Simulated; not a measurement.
# Optical response of H3C2, part 2 of 2

Aim: the dielectric function of H3C2, and the optical constants that follow from it. The cell comes from an older database entry, whose edges can differ from later determinations, mostly by under a per cent.

DFT, PBE, plane-wave PAW, default files, scalar-relativistic, independent-particle optical response without local fields.

So far, electronic dielectric constant ε∞, mean over x, y and z (by symmetry where fewer were run): step 3 (spectrum) 2.79.

## Step 4: Static response with local fields

Perturbation theory gives the static response with local fields and the functional's kernel, and it needs no empty bands.

This step: DFT, PBE, plane-wave PAW, default files, scalar-relativistic, static field response by perturbation theory with local fields.

File input.yaml:

```yaml
crystal:
  lattice:
    - [3.579445, -3.227645, 0.0]
    - [3.579445, 3.227645, 0.0]
    - [-0.7818911305, 0.0, 4.0025240002]
  atoms:
    - { symbol: C, position: [0.7268, 0.7268, 0.719] }
    - { symbol: C, position: [0.2732, 0.2732, 0.281] }
    - { symbol: C, position: [0.9213, 0.9213, 0.9161] }
    - { symbol: C, position: [0.0787, 0.0787, 0.0839] }
    - { symbol: H, position: [0.4854, 0.217, 0.2281] }
    - { symbol: H, position: [0.783, 0.5146, 0.7719] }
    - { symbol: H, position: [0.5146, 0.783, 0.7719] }
    - { symbol: H, position: [0.217, 0.4854, 0.2281] }
    - { symbol: H, position: [0.73, 0.73, 0.4525] }
    - { symbol: H, position: [0.27, 0.27, 0.5475] }
kpoints:
  mp_grid: { grid: [5, 5, 6] }
scf:
  occupations: { method: fixed }
hamiltonian:
  xc: pbe
  pseudopotentials: { kind: paw }
dielectric: {}
```

Run with:

```console
$ dft run input.yaml --threads 4 --pin off --max-ram 8192MiB --backend cpu --events-out ev --progress --plain --runs-dir out
```

Numbers of over 12 decimals in the logs are rounded to 6 here.

Output:

```text
[...]
Crystal: 10 atoms, lattice volume = 92.484 Å³
Basis set: ecut = 420 eV, 1795 PW (Γ), exchange–correlation on 72×72×60 points (8 copies of the dense FFT grid, shifted against one another)
Bands: 21, of which v1, the nominal top of the filled ones, is band 11 counted from 1 (10 counted from 0)
Symmetry: 4 space group operations
k-points: 76 of 150 (irreducible under 1 space group operation, time reversal used)
[...]
SCF iter   1: F=—  HF=-1098.450033 eV  |F-HF|=—  |Δ(HF+E_count)|=         —  Δρ=6.32e-3  dr2=8.64e-2  ethr=1.77e-3  ⟨swp⟩=4.8  Hψ=6680  notcnv=0  defer=535
[...]
SCF iter   8: F=-1098.429673 eV  HF=-1098.429673 eV  |F-HF|=1.02e-11  |Δ(HF+E_count)|=   2.69e-9  Δρ=3.18e-7  dr2=7.02e-11  ethr=1.00e-12  ⟨swp⟩=8.0  Hψ=8602  notcnv=0
SCF 1 converged in 8 iterations: F = -1098.429673 eV  dr2 = 7.02e-11
[...]
DFPT response loops at Γ: preconditioner auto → none (the input reference at scf.mixing.eps_inf says where Resta's filter doesn't serve); β = 0.50; Broyden in place of MSR1
SCF converged after 8 iterations
Free energy (F): -1098.429673 eV
[...]
Internal energy: -1098.429673 eV  (E = F + TS)
E sigma→0 (E₀):  -1098.429673 eV
Fermi energy:    -0.630466 eV
[...]
--- Band table (eV; the first three rows and the last of 76) ---
  k-point 0: bands = [... 7 lower, -4.7805, -4.7485, -1.8412, -1.4291, 4.3504, 5.3486, 6.2536, 7.7776, ... 6 higher]
  k-point 1: bands = [... 7 lower, -4.9871, -4.8104, -1.7685, -1.2847, 4.7178, 5.5551, 5.9437, 8.0781, ... 6 higher]
  k-point 2: bands = [... 7 lower, -5.2411, -4.8976, -1.6144, -1.1155, 5.3447, 5.3964, 6.2888, 7.9003, ... 6 higher]
  k-point 75: bands = [... 7 lower, -4.9741, -4.6109, -1.2299, -0.8630, 5.3408, 5.6904, 6.4853, 7.0159, ... 6 higher]
--- Dielectric response (ions clamped): 3 representative field directions + reference, on 76 of 150 k-points (Σ response iterations 25) ---
  k mesh reduced under 1 symmetry operation, with k and −k counted as one. Each operation leaves every solved perturbation unchanged. A smaller set is not considered because the run solves the response to a homogeneous field
  ε∞ (high-frequency dielectric tensor):
        2.733151     0.000000     0.369014
        0.000000     2.158082     0.000000
        0.369014     0.000000     2.390785
  Born effective charges Z* (e; rows j = field, columns β = displacement):
    site 0:
        -0.00870   -0.00000   -0.00313
         0.00000    0.02972    0.00000
         0.00337    0.00000    0.06420
    site 1:
        -0.00870   -0.00000   -0.00313
         0.00000    0.02972    0.00000
         0.00337    0.00000    0.06420
    site 2:
        -0.03358    0.00000    0.20066
         0.00000   -0.32629   -0.00000
         0.16450   -0.00000   -0.14332
    site 3:
        -0.03358    0.00000    0.20066
         0.00000   -0.32629   -0.00000
         0.16450   -0.00000   -0.14332
    site 4:
        -0.00685    0.02736   -0.04612
         0.02035    0.08481   -0.01539
        -0.06487   -0.01166    0.08155
    site 5:
        -0.00685   -0.02736   -0.04612
        -0.02035    0.08481    0.01539
        -0.06487    0.01166    0.08155
    site 6:
        -0.00685    0.02736   -0.04612
         0.02035    0.08481   -0.01539
        -0.06487   -0.01166    0.08155
    site 7:
        -0.00685   -0.02736   -0.04612
        -0.02035    0.08481    0.01539
        -0.06487    0.01166    0.08155
    site 8:
         0.05598   -0.00000   -0.10530
        -0.00000    0.12694   -0.00000
        -0.03814   -0.00000   -0.08398
    site 9:
         0.05598   -0.00000   -0.10530
        -0.00000    0.12694   -0.00000
        -0.03814   -0.00000   -0.08398
  Z* charge neutrality: 6.045e-5 e pre-enforcement
  k-mesh period / interband length: 24.1 Å / 1.14 Å = 21.18 at k = (0.4000, 0.0000, 0.0000), direct gap 5.716 eV — 14 or more, which is no proof of convergence
```

The job ended after 13 s (4 threads of Intel Xeon Platinum 8488C (Sapphire Rapids), shared host; peak memory 0.83 GiB).

This step gave:

```
electronic dielectric constant ε∞, mean over x, y and z (by symmetry where fewer were run) : 2.427
```

ε∞ with local fields:

```
2.73 0.00 0.37
0.00 2.16 0.00
0.37 0.00 2.39
```

Diagonal elements. Born, by row:

```csv
atom,Z*xx (e),Z*yy (e),Z*zz (e)
C1,-0.009,0.03,0.064
C2,-0.009,0.03,0.064
C3,-0.034,-0.326,-0.143
C4,-0.034,-0.326,-0.143
H5,-0.007,0.085,0.082
H6,-0.007,0.085,0.082
H7,-0.007,0.085,0.082
H8,-0.007,0.085,0.082
H9,0.056,0.127,-0.084
H10,0.056,0.127,-0.084
```

The principal values of the ε∞ with local fields are 2.16, 2.16 and 2.97.

## Step 5: What came out

```yaml
gap_on_the_path: 4.87 eV
least_direct_gap_on_the_path: 5.28 eV
electronic_dielectric_constant_eps_infinity_mean_over_x_y_and_z_by_symmetry_where_fewer_were_run_independent_particles: 2.79
absorption_onset_first_axis_alpha_over_1e4_cm_minus1_or_the_direct_gap_if_that_lies_higher: 5.51 eV
main_peak_of_im_epsilon_first_axis: 6.39 eV
centre_of_weight_of_the_strongest_loss_peak_in_the_window_first_axis: 8.45 eV
electronic_dielectric_constant_eps_infinity_mean_over_x_y_and_z_by_symmetry_where_fewer_were_run_static_response_with_local_fields: 2.43
```

At this level (PBE, independent particles) H3C2 has a mean ε∞ = 2.79 (2.43 with local fields) and n = 1.82 at 1550 nm (E ∥ x); absorption sets in near 5.5 eV, and Im ε peaks at 6.4 eV (E ∥ x). The gap is indirect (4.87 eV), so absorption without phonons can begin only at the direct gap of 5.28 eV. The absorption coefficient passes 10⁴ cm⁻¹ at 5.51 eV, in the ultraviolet, so the visible is passed. The strongest loss structure up to 14 eV has its centre of weight at 8.4 eV; a free-electron gas of the 16.8 electrons in the f-sum would put its plasmon at 15.8 eV. Distinct maxima of Im ε, read by a parabola through the highest points, lie at 6.39 eV (15) and 11.82 eV (2.4) for E ∥ x. The f-sum over the summed bands holds 16.8 of the cell's 22 electrons outside the frozen cores. Up to 14 eV the strength has a mean oscillator energy of 8.3 eV, and these transitions give 81 % of ε∞ − 1 along x; the rest comes from higher ones. Through 1 µm of it, D65 light comes out colourless (x = 0.313, y = 0.330; 87 % transmitted). With local fields and the functional's kernel the static response is 2.43 against 2.79 for independent particles (-13 %). In the base spectrum excitons and phonon-assisted transitions are missing, and so are local fields; PBE gaps are as a rule too small, which pulls the onset down and ε∞ up. In the base run ε includes the program's bounded estimate of what the bands above those summed add.

[Logs are printed without paths, hosts, clocks, repeated set-up lines and the standing remarks that a program may print on its own settings, such as how far it seeks lower states.]

[Hosts, paths, dates, database ids (printed as entryN), source tags and the programs' standing remarks are cut or masked in the printed files.]
